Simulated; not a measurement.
## The substitutional impurity Bi_Mg in MgO (Fm-3m) at charge +1

One charge state (+1) of a substitutional impurity in MgO (Fm-3m), run in a cell of 54 host atoms with 1 Mg taken out and 1 Bi put in.

Main program and level: unnamed code; plane-wave PAW DFT, r2SCAN; relaxation and single points of a defect supercell at fixed charge in a uniform background.

## (1) The starting structure

The cell holds 54 atoms: 26 Mg, 27 O and 1 Bi. Its edges and angles: a = 8.925 Å, b = 8.925 Å, c = 8.925 Å, α = 60.0°, β = 60.0°, γ = 60.0°. It derives from MgO (space group Fm-3m). Nearest the centre at fractional (0.667, 0.667, 0.333): Bi51 at 0.00 Å, O28 at 2.10 Å, O44 at 2.10 Å, O32 at 2.10 Å, O34 at 2.10 Å, O46 at 2.10 Å, O50 at 2.10 Å, Mg9 at 2.98 Å. The cell carries charge +1.

Known beforehand: the electronic dielectric constant, 3.24, and the static one, 10.37, from a response run on this crystal (DFPT, PBEsol) at that run's own cell.

The cell's shortest repeat is 8.9 Å.

## (2) Relaxation, r2SCAN

Each atom starts 0.05 Å or so off its site in a random direction: a symmetric start keeps its symmetry, and would miss off-centre moves and Jahn–Teller distortions. Forces are taken at one point at (¼, ¼, ¼). The cell holds 1 electron fewer than the neutral one, with a uniform background that keeps it neutral on the whole.

The input, qp1.relax/input.yaml:

```yaml
crystal:
  lattice:
    - [0.0, 6.31124291, 6.31124291]
    - [6.31124291, 0.0, 6.31124291]
    - [6.31124291, 6.31124291, 0.0]
  atoms:
    - { symbol: Mg, position: [0.0, 0.0, 0.0] }
    - { symbol: O, position: [0.16666667, 0.16666667, 0.16666667] }
    - { symbol: Mg, position: [0.0, 0.0, 0.33333333] }
    - { symbol: O, position: [0.16666667, 0.16666667, 0.5] }
    - { symbol: Mg, position: [0.0, 0.0, 0.66666667] }
    - { symbol: O, position: [0.16666667, 0.16666667, 0.83333333] }
    - { symbol: Mg, position: [0.0, 0.33333333, 0.0] }
    - { symbol: O, position: [0.16666667, 0.5, 0.16666667] }
    - { symbol: Mg, position: [0.0, 0.33333333, 0.33333333] }
    - { symbol: O, position: [0.16666667, 0.5, 0.5] }
    - { symbol: Mg, position: [0.0, 0.33333333, 0.66666667] }
    - { symbol: O, position: [0.16666667, 0.5, 0.83333333] }
    - { symbol: Mg, position: [0.0, 0.66666667, 0.0] }
    - { symbol: O, position: [0.16666667, 0.83333333, 0.16666667] }
    - { symbol: Mg, position: [0.0, 0.66666667, 0.33333333] }
    - { symbol: O, position: [0.16666667, 0.83333333, 0.5] }
    - { symbol: Mg, position: [0.0, 0.66666667, 0.66666667] }
    - { symbol: O, position: [0.16666667, 0.83333333, 0.83333333] }
    - { symbol: Mg, position: [0.33333333, 0.0, 0.0] }
    - { symbol: O, position: [0.5, 0.16666667, 0.16666667] }
    - { symbol: Mg, position: [0.33333333, 0.0, 0.33333333] }
    - { symbol: O, position: [0.5, 0.16666667, 0.5] }
    - { symbol: Mg, position: [0.33333333, 0.0, 0.66666667] }
    - { symbol: O, position: [0.5, 0.16666667, 0.83333333] }
    - { symbol: Mg, position: [0.33333333, 0.33333333, 0.0] }
    - { symbol: O, position: [0.5, 0.5, 0.16666667] }
    - { symbol: Mg, position: [0.33333333, 0.33333333, 0.33333333] }
    - { symbol: O, position: [0.5, 0.5, 0.5] }
    - { symbol: Mg, position: [0.33333333, 0.33333333, 0.66666667] }
    - { symbol: O, position: [0.5, 0.5, 0.83333333] }
    - { symbol: Mg, position: [0.33333333, 0.66666667, 0.0] }
    - { symbol: O, position: [0.5, 0.83333333, 0.16666667] }
    - { symbol: Mg, position: [0.33333333, 0.66666667, 0.33333333] }
    - { symbol: O, position: [0.5, 0.83333333, 0.5] }
    - { symbol: Mg, position: [0.33333333, 0.66666667, 0.66666667] }
    - { symbol: O, position: [0.5, 0.83333333, 0.83333333] }
    - { symbol: Mg, position: [0.66666667, 0.0, 0.0] }
    - { symbol: O, position: [0.83333333, 0.16666667, 0.16666667] }
    - { symbol: Mg, position: [0.66666667, 0.0, 0.33333333] }
    - { symbol: O, position: [0.83333333, 0.16666667, 0.5] }
    - { symbol: Mg, position: [0.66666667, 0.0, 0.66666667] }
    - { symbol: O, position: [0.83333333, 0.16666667, 0.83333333] }
    - { symbol: Mg, position: [0.66666667, 0.33333333, 0.0] }
    - { symbol: O, position: [0.83333333, 0.5, 0.16666667] }
    - { symbol: Mg, position: [0.66666667, 0.33333333, 0.33333333] }
    - { symbol: O, position: [0.83333333, 0.5, 0.5] }
    - { symbol: Mg, position: [0.66666667, 0.33333333, 0.66666667] }
    - { symbol: O, position: [0.83333333, 0.5, 0.83333333] }
    - { symbol: Mg, position: [0.66666667, 0.66666667, 0.0] }
    - { symbol: O, position: [0.83333333, 0.83333333, 0.16666667] }
    - { symbol: Bi, position: [0.66666667, 0.66666667, 0.33333333] }
    - { symbol: O, position: [0.83333333, 0.83333333, 0.5] }
    - { symbol: Mg, position: [0.66666667, 0.66666667, 0.66666667] }
    - { symbol: O, position: [0.83333333, 0.83333333, 0.83333333] }
  host:
    repeats: [3, 3, 3]
    atoms:
      - { symbol: Mg, position: [0.0, 0.0, 0.0] }
      - { symbol: O, position: [0.5, 0.5, 0.5] }
total_charge: 1
basis:
  ecutwfc: 500
  xc_grid: 2
hamiltonian:
  xc: r2scan
  pseudopotentials: { kind: paw, paw: { folder: soft_1 } }
kpoints:
  mp_grid: { grid: [1, 1, 1], shift: [0.25, 0.25, 0.25] }
scf:
  occupations: { method: fixed }
  max_iter: 100
output:
  forces: true
  charged_corrections:
    epsilon: 3.24
    static_epsilon: 10.37
    defect_position: [0.666667, 0.666667, 0.333333]
relax:
  f_tol: 0.02
  max_steps: 80
  random_displacement: { amplitude: 0.05, seed: 8198 }
checkpoint:
  write: "../qp1.relax.run"
  compress: false
  write_wavefunctions: true
  write_every: 100000
```

The run is started by

```bash
dft run input.yaml --threads 4 --pin off --max-ram 7536MiB --backend cpu --events-out ev --progress --plain --runs-dir out
```

Numbers of over 12 decimals in the logs are rounded to 6 here.

What it wrote:

```text
[... repeated set-up lines and file paths are left out, and long positions are rounded to six places ...]
Engine: dft, aarch64-unknown-linux-gnu
Pseudopotentials: kind: paw
Pseudopotential: Mg, paw, valence charge 10, recommended cutoff 500 eV (meta_gga), soft_1/Mg.paw
Pseudopotential: O, paw, valence charge 6, recommended cutoff 500 eV (meta_gga), soft_1/O.paw
Pseudopotential: Bi, paw, valence charge 15, recommended cutoff 500 eV (meta_gga), soft_1/Bi.paw
Functional definition: r2SCAN
  parameter k0 = 0.174
  parameter k1 = 0.065
  parameter a1 = 4.9479
  exchange = r2scan_x(k0 = k0, k1 = k1, a1 = a1)
  correlation = r2scan_c
Crystal: 54 atoms, lattice volume = 502.776 Å³
Basis set: ecut = 500 eV, 12675 PW (Γ), exchange–correlation on 144×144×144 points (8 copies of the dense FFT grid, shifted against one another)
Bands: 272, of which v1, the nominal top of the filled ones, is band 218 counted from 1 (217 counted from 0)
Symmetry: 1 space group operations
k-points: 1
Non-local potential: Mg, projectors of the file, l = 0: 3, l = 1: 2, l = 2: 1
Non-local potential: O, projectors of the file, l = 0: 2, l = 1: 2, l = 2: 1
Non-local potential: Bi, projectors of the file, l = 0: 2, l = 1: 2, l = 2: 2, l = 3: 1
PAW form: soft (Blöchl's): semilocal exchange-correlation on the pseudo side does not see the compensation charge
PAW frozen core: Mg, regenerated for the run's functional (the file was generated under x = pbe(κ = 0.804, μ = 0.219515), c = pbe(β = 0.066725))
PAW frozen core: O, regenerated for the run's functional (the file was generated under x = pbe(κ = 0.804, μ = 0.219515), c = pbe(β = 0.066725))
PAW frozen core: Bi, regenerated for the run's functional (the file was generated under x = pbe(κ = 0.804, μ = 0.219515), c = pbe(β = 0.066725))
PAW one-centre angular grid: Mg, 302 points (default); XC on 224 Gauss nodes
PAW one-centre angular grid: O, 302 points (default); XC on 160 Gauss nodes
PAW one-centre angular grid: Bi, 590 points (default); XC on 160 Gauss nodes
Initial density: superposition of atomic densities (chi_scale 0.1, normalization cell, long waves kept (reshape's long-wave potential 0.08 eV rms))
Initial wavefunctions: pseudopotential atomic-orbital guess
Functional: x = r2scan, c = r2scan; τ floored in thin density (d = 2e-4 eV/Å³)
SCF iter   1: F=—  HF=-77931.961743 eV  |F-HF|=—  |Δ(HF+E_count)|=         —  Δρ=8.41e-2  dr2=2.20e1  dr2_τ=2.11e0  ethr=3.10e-3  ⟨swp⟩=4.0  Hψ=786  notcnv=0  defer=50
preconditioner: auto → Resta (q_TF=auto, 2.664 Å⁻¹)  ε∞=3.0  [insulator: Δε(μ)=2.462 eV  Ē_g=17.693 eV  n_scr=168 (ndim 8)  ℏωp=25.0 eV  f_vac=0.000  ε∞_Penn≈3.0]
SCF iter   2: F=—  HF=-77937.644855 eV  |F-HF|=—  |Δ(HF+E_count)|=    5.68e0  Δρ=4.28e-2  dr2=6.06e0  dr2_τ=2.84e-1  ethr=3.10e-3  ⟨swp⟩=2.0  Hψ=489  notcnv=0  defer=49
SCF iter   3: F=—  HF=-77941.303244 eV  |F-HF|=—  |Δ(HF+E_count)|=    3.66e0  Δρ=9.29e-3  dr2=3.02e-1  dr2_τ=2.67e-2  ethr=1.39e-3  ⟨swp⟩=2.0  Hψ=461  notcnv=0  defer=50
SCF iter   4: F=—  HF=-77941.512379 eV  |F-HF|=—  |Δ(HF+E_count)|=   2.09e-1  Δρ=4.09e-3  dr2=5.68e-2  dr2_τ=8.33e-3  ethr=6.93e-5  ⟨swp⟩=3.0  Hψ=336  notcnv=0  defer=52
SCF iter   5: F=—  HF=-77941.504352 eV  |F-HF|=—  |Δ(HF+E_count)|=   8.03e-3  Δρ=8.96e-4  dr2=2.17e-3  dr2_τ=1.65e-4  ethr=1.30e-5  ⟨swp⟩=3.0  Hψ=403  notcnv=0  defer=52
SCF iter   6: F=—  HF=-77941.507770 eV  |F-HF|=—  |Δ(HF+E_count)|=   3.42e-3  Δρ=2.03e-4  dr2=1.46e-4  dr2_τ=1.66e-5  ethr=4.98e-7  ⟨swp⟩=2.0  Hψ=338  notcnv=0  defer=52
SCF iter   7: F=—  HF=-77941.507780 eV  |F-HF|=—  |Δ(HF+E_count)|=   9.77e-6  Δρ=6.56e-5  dr2=1.29e-5  dr2_τ=1.91e-6  ethr=3.34e-8  ⟨swp⟩=2.0  Hψ=336  notcnv=0  defer=52
SCF iter   8: F=-77941.507783 eV  HF=-77941.507782 eV  |F-HF|=4.26e-7  |Δ(HF+E_count)|=   2.53e-6  Δρ=2.00e-5  dr2=1.15e-6  dr2_τ=1.78e-7  ethr=2.29e-9  ⟨swp⟩=4.0  Hψ=826  notcnv=0
SCF 1 converged in 8 iterations: F = -77941.507783 eV  dr2 = 1.15e-6
  greatest PAW one-centre occupation: 1.000 electrons in one spin orbital (limit 2), on the Mg atom at site 42 (counted from 0), in its partial waves of l = 0
relax step   1: F+E_penalty+E_count = -77941.50778289 eV  Δ(F+E_penalty+E_count) = +0.000e0 eV  max|allowed force component| = 4.033e0 eV/Å  Δτ_max = 0.0000 Å  (8 SCF iters, dr2 threshold 1.00e-5 eV, accepted)
[... the SCF cycles and remarks between the steps are left out from here to the last step ...]
relax step   2: F+E_penalty+E_count = -77943.78740686 eV  Δ(F+E_penalty+E_count) = -2.280e0 eV  max|allowed force component| = 8.414e-1 eV/Å  Δτ_max = 0.1750 Å  (7 SCF iters, dr2 threshold 1.00e-4 eV, accepted)
relax step   3: F+E_penalty+E_count = -77944.15381559 eV  Δ(F+E_penalty+E_count) = -3.664e-1 eV  max|allowed force component| = 4.290e-2 eV/Å  Δτ_max = 0.0491 Å  (6 SCF iters, dr2 threshold 4.42e-5 eV, accepted)
SCF iter   1: F=—  HF=-77944.153649 eV  |F-HF|=—  |Δ(HF+E_count)|=         —  Δρ=1.68e-4  dr2=1.17e-4  dr2_τ=1.35e-3  ethr=4.25e-7  ⟨swp⟩=4.0  Hψ=509  notcnv=0  defer=51
SCF iter   2: F=—  HF=-77944.153649 eV  |F-HF|=—  |Δ(HF+E_count)|=   2.90e-8  Δρ=8.97e-5  dr2=3.04e-5  dr2_τ=2.16e-6  ethr=2.67e-8  ⟨swp⟩=2.0  Hψ=404  notcnv=0  defer=50
SCF iter   3: F=—  HF=-77944.154215 eV  |F-HF|=—  |Δ(HF+E_count)|=   5.66e-4  Δρ=3.68e-5  dr2=4.80e-6  dr2_τ=8.56e-7  ethr=6.98e-9  ⟨swp⟩=2.0  Hψ=428  notcnv=0  defer=50
SCF iter   4: F=—  HF=-77944.154215 eV  |F-HF|=—  |Δ(HF+E_count)|=   3.88e-8  Δρ=9.38e-6  dr2=2.41e-7  dr2_τ=2.63e-8  ethr=1.10e-9  ⟨swp⟩=2.0  Hψ=331  notcnv=0  defer=50
SCF iter   5: F=-77944.154215 eV  HF=-77944.154215 eV  |F-HF|=6.42e-9  |Δ(HF+E_count)|=   1.24e-7  Δρ=3.69e-6  dr2=4.35e-8  dr2_τ=4.17e-9  ethr=2.29e-11  ⟨swp⟩=4.0  Hψ=826  notcnv=0
SCF 4 converged in 5 iterations: F = -77944.154215 eV  dr2 = 4.35e-8
relax step   4: F+E_penalty+E_count = -77944.15421487 eV  Δ(F+E_penalty+E_count) = -3.993e-4 eV  max|allowed force component| = 6.983e-3 eV/Å  Δτ_max = 0.0020 Å  (5 SCF iters, accepted)
NSCF: frozen V_eff on 1 k-points
the band table was solved once a step of the walk had ended and its energy, with any forces and stress, was formed, with the checks that follow a solve (1130 applications of the Hamiltonian). They found nothing against the state; [...]
iter 1 solved again at ethr=9.99e-12 eV; its pass at ethr=3.10e-3 eV (dr2=4.35e-8 eV) is discarded
SCF iter   1: F=—  HF=-77944.154215 eV  |F-HF|=—  |Δ(HF+E_count)|=         —  Δρ=3.69e-6  dr2=4.35e-8  dr2_τ=4.17e-9  ethr=9.99e-12  ⟨swp⟩=1.0  Hψ=755  notcnv=0
SCF iter   2: F=-77944.154215 eV  HF=-77944.154215 eV  |F-HF|=6.11e-9  |Δ(HF+E_count)|=   9.21e-9  Δρ=1.96e-6  dr2=1.28e-8  dr2_τ=1.10e-9  ethr=9.97e-12  ⟨swp⟩=3.0  Hψ=608  notcnv=0
SCF 5 converged in 2 iterations: F = -77944.154215 eV  dr2 = 1.28e-8
NSCF: frozen V_eff on 1 k-points
the band table was solved once a step of the walk had ended and its energy, with any forces and stress, was formed, with the checks that follow a solve (793 applications of the Hamiltonian). They found nothing against the state; [...]
SCF converged after 2 iterations
Free energy (F): -77944.154215 eV
Harris-Foulkes:  -77944.154215 eV  (|F-HF|=6.11e-9)
Internal energy: -77944.154215 eV  (E = F + TS)
E sigma→0 (E₀):  -77944.154215 eV
Fermi energy:    9.667484 eV
--- Per-component energies (eV) ---
  E_band       = -7994.411510
  E_kinetic    = 6791.661368
  E_local      = -44901.515315  (includes V_loc(G=0)·N_el)
  E_nonlocal   = 6876.520535
  E_hartree    = 14976.197734
  E_xc         = -2780.048960
  E_vxc        = -3941.981669  (∫ρ·V_xc dr)
  E_paw        = -23048.781908  (= ΣΔE_a)
  E_vpaw       = -3022.572629  (= ΣTr[D̂ρ^β])
  E_aug_tail   = 0.007299  (compensation charges beyond the density's cutoff)
  E_vtau       = 251.073693  (kinetic-family band-sum trace: ∫τ·v_τ [+ j·A + Jᵃ·Aᵃ] dr)
  E_ewald      = -35857.526510
  E_core_change = -0.668458  (= ΣΔE_core)
  E_smearing   = -0.000000  (= −TS)
  E_closure    = 0.000000  (closes the sum)
  E_deformation_potential = 18.878592  (in the stress; not in F)
  Σ components = -77944.154215   (vs F -77944.154215, Δ=0.00e0)
--- Forces (eV/Å), atoms counted from 1 ---
  atom   1  Mg     0.00022637     0.00024339     0.00620192
  atom   2  O      0.00211679     0.00157890    -0.00040638
  [... 25 atoms left out ...]
  atom  28  O      0.00006524    -0.00117753     0.00219001
  [... 3 atoms left out ...]
  atom  32  O      0.00044175     0.00392578     0.00009824
  [... 1 atom left out ...]
  atom  34  O     -0.00140146    -0.00063720     0.00030215
  atom  35  Mg     0.00091244     0.00071550    -0.00081508
  [... 8 atoms left out ...]
  atom  44  O      0.00444327    -0.00007279     0.00027773
  [... 1 atom left out ...]
  atom  46  O     -0.00059435    -0.00274891     0.00016585
  atom  47  Mg     0.00103401     0.00135862    -0.00142551
  [... 2 atoms left out ...]
  atom  50  O     -0.00006037     0.00003760    -0.00408321
  atom  51  Bi    -0.00070639    -0.00026859     0.00106376
  [... 1 atom left out ...]
  atom  53  Mg     0.00218106     0.00167392    -0.00039800
  [... 1 atom left out ...]
  max |Σ_I F_I| component: 1.94e-2 eV/Å
--- Charged-cell corrections in eV (Makov–Payne, q = +1.000 e, ε = 10.370) ---
  F (periodic)     = -77944.154215  (uncorrected; the corrections below are reported, never added to it)
  E_corr1          = +0.252188  (monopole, q²α_M/2εL)
  F Makov-Payne    = -77943.902027  (F + E_corr1; no measured alignment; for a localised charge, not one spread in a band: unchecked)
  no potential alignment in this run, which stands beside a crystal: run the host's input off dft write-host-input, and read the two finished runs by dft place-levels (neither reads a slab, a wire or a sheet, whose cell leaves a vacuum)
--- Band table (eV) ---
  k-point 0: bands = ["-66.6819", "-66.6804", "-66.6803", "-66.6795", [... 264 left out ...] "21.7955", "21.9071", "21.9774", "21.9893"]
--- Relaxed structure (4 steps of the walk, 4 accepted, 0 SCFs on fresh bases) ---
  F+E_penalty+E_count = -77944.15421487 eV   max|allowed force component| = 6.983e-3 eV/Å
  atoms:
    - { symbol: Mg, position: [0.002278, 0.003250, -0.002118] }
    - { symbol: O, position: [0.166000, 0.166937, 0.166985] }
    [... 25 atoms left out ...]
    - { symbol: O, position: [0.487706, 0.488626, 0.512447] }
    [... 3 atoms left out ...]
    - { symbol: O, position: [0.487673, 0.845260, 0.155807] }
    [... 1 atom left out ...]
    - { symbol: O, position: [0.487733, 0.845269, 0.512470] }
    - { symbol: Mg, position: [0.324811, 0.666966, 0.675352] }
    [... 8 atoms left out ...]
    - { symbol: O, position: [0.844336, 0.488599, 0.155801] }
    [... 1 atom left out ...]
    - { symbol: O, position: [0.844338, 0.488673, 0.512475] }
    - { symbol: Mg, position: [0.666006, 0.325776, 0.675352] }
    [... 2 atoms left out ...]
    - { symbol: O, position: [0.844357, 0.845300, 0.155840] }
    - { symbol: Bi, position: [0.666025, 0.666959, 0.334124] }
    [... 1 atom left out ...]
    - { symbol: Mg, position: [0.666020, 0.666972, 0.675338] }
    [... 1 atom left out ...]
```

It took 60 s on 4 threads of Arm Neoverse V1, shared host; peak memory 1.5 GiB.

The steps of the relaxation:

| step | energy less that of the first step (eV) | largest force component (eV/Å) |
| --- | --- | --- |
| 1 | 0.0000 | 4.0332 |
| 2 | -2.2796 | 0.8414 |
| 3 | -2.6460 | 0.0429 |
| 4 | -2.6464 | 0.0070 |

The atoms that moved most (Å, from the sites as typed, ahead of the random displacement, the mean shift of all atoms taken out):

| atom | dx | dy | dz | length |
| --- | --- | --- | --- | --- |
| O44 | -0.148 | 0.000 | 0.000 | 0.148 |
| O50 | 0.000 | 0.000 | 0.147 | 0.147 |
| O32 | 0.000 | -0.147 | 0.000 | 0.147 |
| O46 | 0.000 | 0.147 | 0.000 | 0.147 |
| O28 | 0.000 | 0.000 | -0.147 | 0.147 |
| O34 | 0.147 | 0.000 | 0.000 | 0.147 |
| Mg13 | -0.050 | 0.000 | 0.050 | 0.070 |
| Mg9 | -0.050 | 0.050 | 0.000 | 0.070 |

The largest force component ends at 0.0070 eV/Å, within the tolerance of 0.02 eV/Å. The energy fell by 2.65 eV, counted from the randomly displaced start.

Neighbours of Bi51 at the end:

| atom | distance (Å) |
| --- | --- |
| O28 | 2.251 |
| O34 | 2.251 |
| O46 | 2.251 |
| O32 | 2.251 |
| O50 | 2.251 |
| O44 | 2.251 |
| Mg49 | 3.045 |
| Mg13 | 3.045 |
| Mg45 | 3.045 |
| Mg37 | 3.045 |
| Mg47 | 3.045 |
| Mg15 | 3.045 |
| Mg33 | 3.045 |
| Mg9 | 3.045 |
| Mg21 | 3.045 |
| Mg39 | 3.045 |

(Part 1 of 2 ends here.)

[Logs are printed without paths, hosts, clocks, repeated set-up lines and the standing remarks that a program may print on its own settings, such as how far it seeks lower states.]

[Hosts, paths, dates, database ids (printed as entryN), source tags and the programs' standing remarks are cut or masked in the printed files.]

[A defect's name tells the site on which it was built; relaxed atoms can leave that site.]

[For some hosts the program warned that the k-mesh of the response run may be too coarse for force constants and the static dielectric constant; such warnings are not shown here.]
